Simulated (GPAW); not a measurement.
# How PbS (Galena) absorbs and reflects light

Aim: the dielectric function of PbS (Galena), and the optical constants that follow from it. The cell comes from an older database entry, whose edges can differ from later determinations, mostly by under a per cent.

Method: DFT, LDA, plane-wave PAW (GPAW data sets), scalar-relativistic, RPA, optical limit, in GPAW 26.7.0.

The database entry behind the starting cell differs from later determinations by our own check (about 0.1 % short), so it need not match the best structure at ambient conditions.

### 1. Starting point

It takes space group Fm-3m (No. 225, cubic). Conventional cell: a = 5.931 Å, b = 5.931 Å, c = 5.931 Å, α = 90.00°, β = 90.00°, γ = 90.00°. Nearest to Pb lie 6 S at 2.97 Å. Nearest to S lie 6 Pb at 2.97 Å. Farther neighbours and most contacts between anions are not listed.

### 2. Ground state

First the ground state: is it a metal or has it a gap?

This step: DFT, LDA, plane-wave PAW (GPAW data sets), scalar-relativistic, ground state (GPAW 26.7.0).

gs.py

```python
from ase import Atoms
from ase.dft.bandgap import bandgap
from gpaw import GPAW, PW, FermiDirac

atoms = Atoms(['Pb', 'S'],
              cell=[[0.000000000000, 2.965750000000, 2.965750000000],
                    [2.965750000000, 0.000000000000, 2.965750000000],
                    [2.965750000000, 2.965750000000, 0.000000000000]],
              scaled_positions=[[0.000000000000, 0.000000000000, 0.000000000000],
                                [0.500000000000, 0.500000000000, 0.500000000000]],
              pbc=[True, True, True])
atoms.calc = GPAW(mode=PW(500), xc='LDA', kpts={'size': (7, 7, 7), 'gamma': True},
                  occupations=FermiDirac(0.05), maxiter=150, txt='gs.txt')
print('energy (eV)', atoms.get_potential_energy())
print('Fermi level (eV)', atoms.calc.get_fermi_level())
print('valence electrons', atoms.calc.get_number_of_electrons())
print('gap (eV)', bandgap(atoms.calc, output=None)[0])
print('direct gap (eV)', bandgap(atoms.calc, direct=True, output=None)[0])
atoms.calc.write('gs.gpw')
```

Started as:

```
$ OMP_NUM_THREADS=1 python gs.py
```

Numbers of over 12 decimals in the logs are rounded to 6 here.

Log:

```text
__  _  _
 | _ |_)|_||  |
 |__||  | ||/\| - 26.7.0

Versions:
  Python: 3.12.14
  ASE:    3.29.0
  Numpy:  2.5.5
  Scipy:  1.18.1
  Libxc:  7.0.0

Input parameters:
  mode=PW(ecut=500.0),
  kpts=MonkhorstPack(size=(7, 7, 7), gamma=True),
  maxiter=150,
  occupations=Occupations(name='fermi-dirac', width=0.05, fixmagmom=False),
  xc=XC(name='LDA')

Diagonalizing LCAO Hamiltonian
Converting LCAO to pw mode

                S

       Pb

Atoms  # Å, Bohr magnetons
|   | symbol |        x |        y |        z |    initial magnetic moments |
| 0 |     Pb | 0.000000 | 0.000000 | 0.000000 | ( 0.0000,  0.0000,  0.0000) |
| 1 |      S | 2.965750 | 2.965750 | 2.965750 | ( 0.0000,  0.0000,  0.0000) |

Unit cell  # Å
| periodic |        x |        y |        z |  lengths |    angles |
|      yes | 0.000000 | 2.965750 | 2.965750 | 4.194204 | 60.000000 |
|      yes | 2.965750 | 0.000000 | 2.965750 | 4.194204 | 60.000000 |
|      yes | 2.965750 | 2.965750 | 0.000000 | 4.194204 | 60.000000 |

Number of symmetries: 48
Symmetry operations  # r_c * U_cc + t_c -> r_c
|    | kind |            matrix            |
|  0 |  σ   |  1, 0, 0,  1, 0,-1,  1,-1, 0 |
|  1 |  C2  |  1, 0, 0,  1,-1, 0,  1, 0,-1 |
|  2 |  E   |  1, 0, 0,  0, 1, 0,  0, 0, 1 |
|  3 |  σ   |  1, 0, 0,  0, 0, 1,  0, 1, 0 |
|  4 |  C4  |  1, 0,-1,  1, 0, 0,  1,-1, 0 |
|  5 |  S6  |  1, 0,-1,  1,-1, 0,  1, 0, 0 |
|  6 |  σ   |  1, 0,-1,  0, 1,-1,  0, 0,-1 |
|  7 |  C3  |  1, 0,-1,  0, 0,-1,  0, 1,-1 |
|  8 |  S6  |  1,-1, 0,  1, 0, 0,  1, 0,-1 |
|  9 |  C4  |  1,-1, 0,  1, 0,-1,  1, 0, 0 |
| 10 |  C3  |  1,-1, 0,  0,-1, 1,  0,-1, 0 |
| 11 |  σ   |  1,-1, 0,  0,-1, 0,  0,-1, 1 |
| 12 |  σ   |  0, 1, 0,  1, 0, 0,  0, 0, 1 |
| 13 |  C4  |  0, 1, 0,  0, 1,-1, -1, 1, 0 |
| 14 |  C3  |  0, 1, 0,  0, 0, 1,  1, 0, 0 |
| 15 |  S6  |  0, 1, 0, -1, 1, 0,  0, 1,-1 |
| 16 |  C2  |  0, 1,-1,  1, 0,-1,  0, 0,-1 |
| 17 |  σ   |  0, 1,-1,  0, 1, 0, -1, 1, 0 |
| 18 |  S4  |  0, 1,-1,  0, 0,-1,  1, 0,-1 |
| 19 |  C4  |  0, 1,-1, -1, 1, 0,  0, 1, 0 |
| 20 |  C3  |  0, 0, 1,  1, 0, 0,  0, 1, 0 |
| 21 |  σ   |  0, 0, 1,  0, 1, 0,  1, 0, 0 |
| 22 |  S6  |  0, 0, 1,  0,-1, 1, -1, 0, 1 |
| 23 |  C4  |  0, 0, 1, -1, 0, 1,  0,-1, 1 |
| 24 |  S4  |  0, 0,-1,  1, 0,-1,  0, 1,-1 |
| 25 |  C3  |  0, 0,-1,  0, 1,-1,  1, 0,-1 |
| 26 |  C2  |  0, 0,-1,  0,-1, 0, -1, 0, 0 |
| 27 |  S6  |  0, 0,-1, -1, 0, 0,  0,-1, 0 |
| 28 |  S4  |  0,-1, 1,  1,-1, 0,  0,-1, 0 |
| 29 |  C4  |  0,-1, 1,  0, 0, 1, -1, 0, 1 |
| 30 |  C2  |  0,-1, 1,  0,-1, 0,  1,-1, 0 |
| 31 |  σ   |  0,-1, 1, -1, 0, 1,  0, 0, 1 |
| 32 |  C3  |  0,-1, 0,  1,-1, 0,  0,-1, 1 |
| 33 |  S6  |  0,-1, 0,  0, 0,-1, -1, 0, 0 |
| 34 |  S4  |  0,-1, 0,  0,-1, 1,  1,-1, 0 |
| 35 |  C2  |  0,-1, 0, -1, 0, 0,  0, 0,-1 |
| 36 |  C2  | -1, 1, 0,  0, 1, 0,  0, 1,-1 |
| 37 |  S6  | -1, 1, 0,  0, 1,-1,  0, 1, 0 |
| 38 |  S4  | -1, 1, 0, -1, 0, 1, -1, 0, 0 |
| 39 |  C3  | -1, 1, 0, -1, 0, 0, -1, 0, 1 |
| 40 |  S6  | -1, 0, 1,  0, 0, 1,  0,-1, 1 |
| 41 |  C2  | -1, 0, 1,  0,-1, 1,  0, 0, 1 |
| 42 |  C3  | -1, 0, 1, -1, 1, 0, -1, 0, 0 |
| 43 |  S4  | -1, 0, 1, -1, 0, 0, -1, 1, 0 |
| 44 |  C2  | -1, 0, 0,  0, 0,-1,  0,-1, 0 |
| 45 |  i   | -1, 0, 0,  0,-1, 0,  0, 0,-1 |
| 46 |  σ   | -1, 0, 0, -1, 1, 0, -1, 0, 1 |
| 47 |  C2  | -1, 0, 0, -1, 0, 1, -1, 1, 0 |

BZ-sampling:
  Number of BZ points: 343
  Number of IBZ points: 20

  Monkhorst-Pack size: [7, 7, 7]
  Monkhorst-Pack shift: [0, 0, 0]

K-points  # in reciprocal-cell coordinates
|     |                                coordinates |     weight |
|   0 | (  0.00000000,   0.00000000,   0.00000000) | 0.00291545 |
|   1 | (  0.14285714,   0.14285714,   0.00000000) | 0.01749271 |
|   2 | (  0.14285714,   0.14285714,   0.14285714) | 0.02332362 |
|   3 | (  0.28571429,   0.14285714,   0.14285714) | 0.03498542 |
|   4 | (  0.28571429,   0.28571429,   0.00000000) | 0.01749271 |
|   5 | (  0.28571429,   0.28571429,   0.14285714) | 0.06997085 |
|   6 | (  0.28571429,   0.28571429,   0.28571429) | 0.02332362 |
|   7 | (  0.42857143,  -0.28571429,  -0.28571429) | 0.03498542 |
|   8 | (  0.42857143,   0.28571429,  -0.42857143) | 0.13994169 |
|   9 | (  0.42857143,   0.28571429,  -0.28571429) | 0.06997085 |
| ... |                                            |            |
|  19 | (  0.42857143,   0.42857143,   0.42857143) | 0.02332362 |

Plane wave coefficients: 1363
Cutoff: 500.0 eV

Spin-components: 1 (collinear spins)
Bands:           13
Projectors:      11
Spin-degeneracy: 2
Datatype:        complex128

Parallelization:
  kpt:    1
  domain: 1
  band:   1

Density:
  Valence electrons: 20.0
  Components: 1
  Grid points: [24 24 24]
  Charge: 0.0  # |e|

Potential:
  Grid points: [24 24 24]

species:
  Pb:
    name:    Lead
    id:
    Z:       82.0
    valence: 14
    core:    68
    charge:  0.0  # [|e|]
    compensation charges:
      type: gauss
      rc: 0.38  # [Å]
      lmax: 2
    cutoffs:
      filter: 2.36  # [Å]
      core: 2.43  # [Å]
    projectors
    | kind |    occ | energy [eV] | rcut [Å] |
    |   6s |  2.000 |     -12.249 |    1.259 |
    |   6p |  2.000 |      -3.713 |    1.275 |
    |   5d | 10.000 |     -21.326 |    1.217 |
    |    s |        |      14.962 |    1.259 |
    |    p |        |      23.498 |    1.275 |
    |    d |        |       5.885 |    1.217 |

    Using partial waves for Pb as LCAO basis

  S:
    name:    Sulfur
    id:
    Z:       16.0
    valence: 6
    core:    10
    charge:  0.0  # [|e|]
    compensation charges:
      type: gauss
      rc: 0.24  # [Å]
      lmax: 2
    cutoffs:
      filter: 1.77  # [Å]
      core: 1.66  # [Å]
    projectors
    | kind |    occ | energy [eV] | rcut [Å] |
    |   3s |  2.000 |     -17.278 |    0.974 |
    |   3p |  4.000 |      -7.106 |    0.979 |
    |    s |        |       9.933 |    0.974 |
    |    p |        |      20.105 |    0.979 |
    |    d |        |       0.000 |    0.900 |

    Using partial waves for S as LCAO basis

Reference energy: -577795.517574  # eV

eigensolver:
  PPCG
  Converge bands: occupied
  niter=2

density mixing:
  MSR1-Mixer
  Pratt-step length: 0.05
  Maximum mixing coefficient: 0.75
  Old densities: 10
  SVD Regularization: 0.005
  Good broyden scale: 1.0
  Trust region scale: 1.0
  Backstep threshold: 4.0
  History deletion threshold: 6.0
  Fourier metric: weight=20.0, sigma=0.015

occupation numbers:
  Fermi-Dirac:
    width: 0.0500  # eV

poisson solver:
  ecut: 4000.0  # eV

xc functional:
  name: None

convergence criteria:
- Maximum [total energy] change in last 3 cyles: 0.0005 eV / valence electron
- Maximum integral of absolute [dens]ity change: 0.0001 electrons / valence electron
- Maximum integral of absolute [eigenst]ate change: 4e-08 eV^2 / valence electron
maximum number of iterations: 150

SCF iterations
|iter     |      energy | eigst |  dens |
|iter:   1||  -10.634277 | +0.00 |       |
|iter:   2||  -10.538679 | -1.64 | -1.18 |
|iter:   3||  -10.235725 | -1.47 | -1.24 |
|iter:   4||  -10.231131 | -3.44 | -1.79 |
|iter:   5||  -10.230542c| -4.50 | -2.19 |
|iter:   6||  -10.230551c| -5.55 | -3.21 |
|iter:   7||  -10.230552c| -6.77 | -3.76 |
|iter:   8||  -10.230552c| -7.76c| -4.45c|

Converged in 8 steps
SCF loop duration: 5.464 s (0.683 s/step)
Energy contributions relative to reference atoms: (reference = -577795.517574)

Energy contributions:
  Kinetic:          13.154834
  Coulomb:         -14.079130
  Zero:              0.006223
  External:          0.000000
  Xc:               -9.312475
  Entropy:          -0.000008
  Spinorbit:         0.000000
  ----------------------------
  Free energy:     -10.230556
  Extrapolated:    -10.230552

dipole moment: (-25.169527, -25.169527, -25.169527)  # |e|*Ang

Fermi level: 6.061
Eigenvalues  # (at kpt = [0.000, 0.000, 0.000])
| band index |      eig [eV] | occ [0-2] |
|          0 |       -10.803 |     2.000 |
|        ... |               |           |
|          2 |       -10.803 |     2.000 |
|          3 |       -10.801 |     2.000 |
|          4 |       -10.801 |     2.000 |
|          5 |        -7.653 |     2.000 |
|          6 |        -0.158 |     2.000 |
|          7 |         3.759 |     2.000 |
|          8 |         3.759 |     2.000 |
|          9 |         3.759 |     2.000 |
|         10 |        10.959 |     0.000 |
|         11 |        10.959 |     0.000 |
|         12 |        10.959 |     0.000 |

Gap: 0.867 eV
Transition (v -> c):
  (s=0, k=19, n=9, [0.43, 0.43, 0.43]) -> (s=0, k=19, n=10, [0.43, 0.43, 0.43])
No difference between direct/indirect transitions

--- standard output ---
energy (eV) -10.230552
Fermi level (eV) 6.061200
valence electrons 20.0
gap (eV) 0.867465
direct gap (eV) 0.867465
```

The job ended after 6.8 s (1 thread of Arm Neoverse V2, shared host; peak memory 0.14 GiB).

Read-outs, printed or worked out from the files:

| Property | Result |
| --- | --- |
| energy | -10.23 eV |
| Fermi energy | 6.061 eV |
| gap on the k-mesh | 0.8675 eV |
| direct gap on the mesh | 0.8675 eV |
| electrons | 20 |

There is a gap, 0.87 eV on this mesh (points off the mesh can give less), so no carriers' term is needed.

### 3. Bands for the response

At the fixed density, many empty bands are solved on the mesh of the response, since the spectrum sums over them.

This step: DFT, LDA, plane-wave PAW (GPAW data sets), scalar-relativistic, bands at fixed density (GPAW 26.7.0).

nscf.py

```python
from ase.dft.bandgap import bandgap
from gpaw import GPAW, FermiDirac

calc = GPAW('gs.gpw').fixed_density(kpts={'size': (10, 10, 10), 'gamma': True}, nbands=42, convergence={'bands': 36},
                                    occupations=FermiDirac(0.001), txt='nscf.txt')
print('gap (eV)', bandgap(calc, output=None)[0])
print('direct gap (eV)', bandgap(calc, direct=True, output=None)[0])
print('top band over the Fermi level (eV)', min(calc.get_eigenvalues(kpt=k)[35] for k in range(len(calc.get_ibz_k_points()))) - calc.get_fermi_level())
calc.write('full.gpw', mode='all')
```

Started as:

```
$ OMP_NUM_THREADS=1 python nscf.py
```

Log:

```text
Diagonalizing LCAO Hamiltonian
Converting LCAO to pw mode
convergence criteria:
- Maximum integral of absolute [eigenst]ate change: 4e-08 eV^2 / valence electron
maximum number of iterations: 150

SCF iterations
|iter     |      energy | eigst |  dens |
|iter:   1||             | +3.59 |       |
|iter:   2||             | +2.16 |       |
|iter:   3||             | +1.24 |       |
|iter:   4||             | +0.38 |       |
|iter:   5||             | -0.28 |       |
|iter:   6||             | -0.95 |       |
|iter:   7||             | -1.55 |       |
|iter:   8||             | -2.17 |       |
|iter:   9||             | -2.77 |       |
|iter:  10||             | -3.38 |       |
|iter:  11||             | -3.93 |       |
|iter:  12||             | -4.46 |       |
|iter:  13||             | -4.97 |       |
|iter:  14||             | -5.46 |       |
|iter:  15||             | -5.91 |       |
|iter:  16||             | -6.35 |       |
|iter:  17||             | -6.77 |       |
|iter:  18||             | -7.16 |       |
|iter:  19||             | -7.57c|       |
SCF steps: 19
  __  _  _
 | _ |_)|_||  |
 |__||  | ||/\| - 26.7.0

Versions:
  Python: 3.12.14
  ASE:    3.29.0
  Numpy:  2.5.5
  Scipy:  1.18.1
  Libxc:  7.0.0

Input parameters:
  mode=PW(ecut=500.0),
  convergence={'bands': 36},
  gpts=array([24, 24, 24]),
  kpts=MonkhorstPack(size=(10, 10, 10), gamma=True),
  maxiter=150,
  nbands=42,
  occupations=Occupations(name='fermi-dirac', width=0.001, fixmagmom=False),
  parallel={},
  xc=XC(name='LDA')

--- standard output ---
gap (eV) 0.187017
direct gap (eV) 0.187017
top band over the Fermi level (eV) 28.225443
```

The job ended after 85 s (1 thread; peak memory 0.2 GiB).

This step gave:

| Quantity | Value |
| --- | --- |
| gap on the k-mesh | 0.1870 eV |
| direct gap on the mesh | 0.1870 eV |

(Part 1 of 2 ends here.)

[Machine, clock and banner lines and Python warnings are left out of the logs.]

[Logs are printed without paths, hosts, clocks, repeated set-up lines and the standing remarks that a program may print on its own settings, such as how far it seeks lower states.]

[Hosts, paths, dates, database ids (printed as entryN), source tags and the programs' standing remarks are cut or masked in the printed files.]
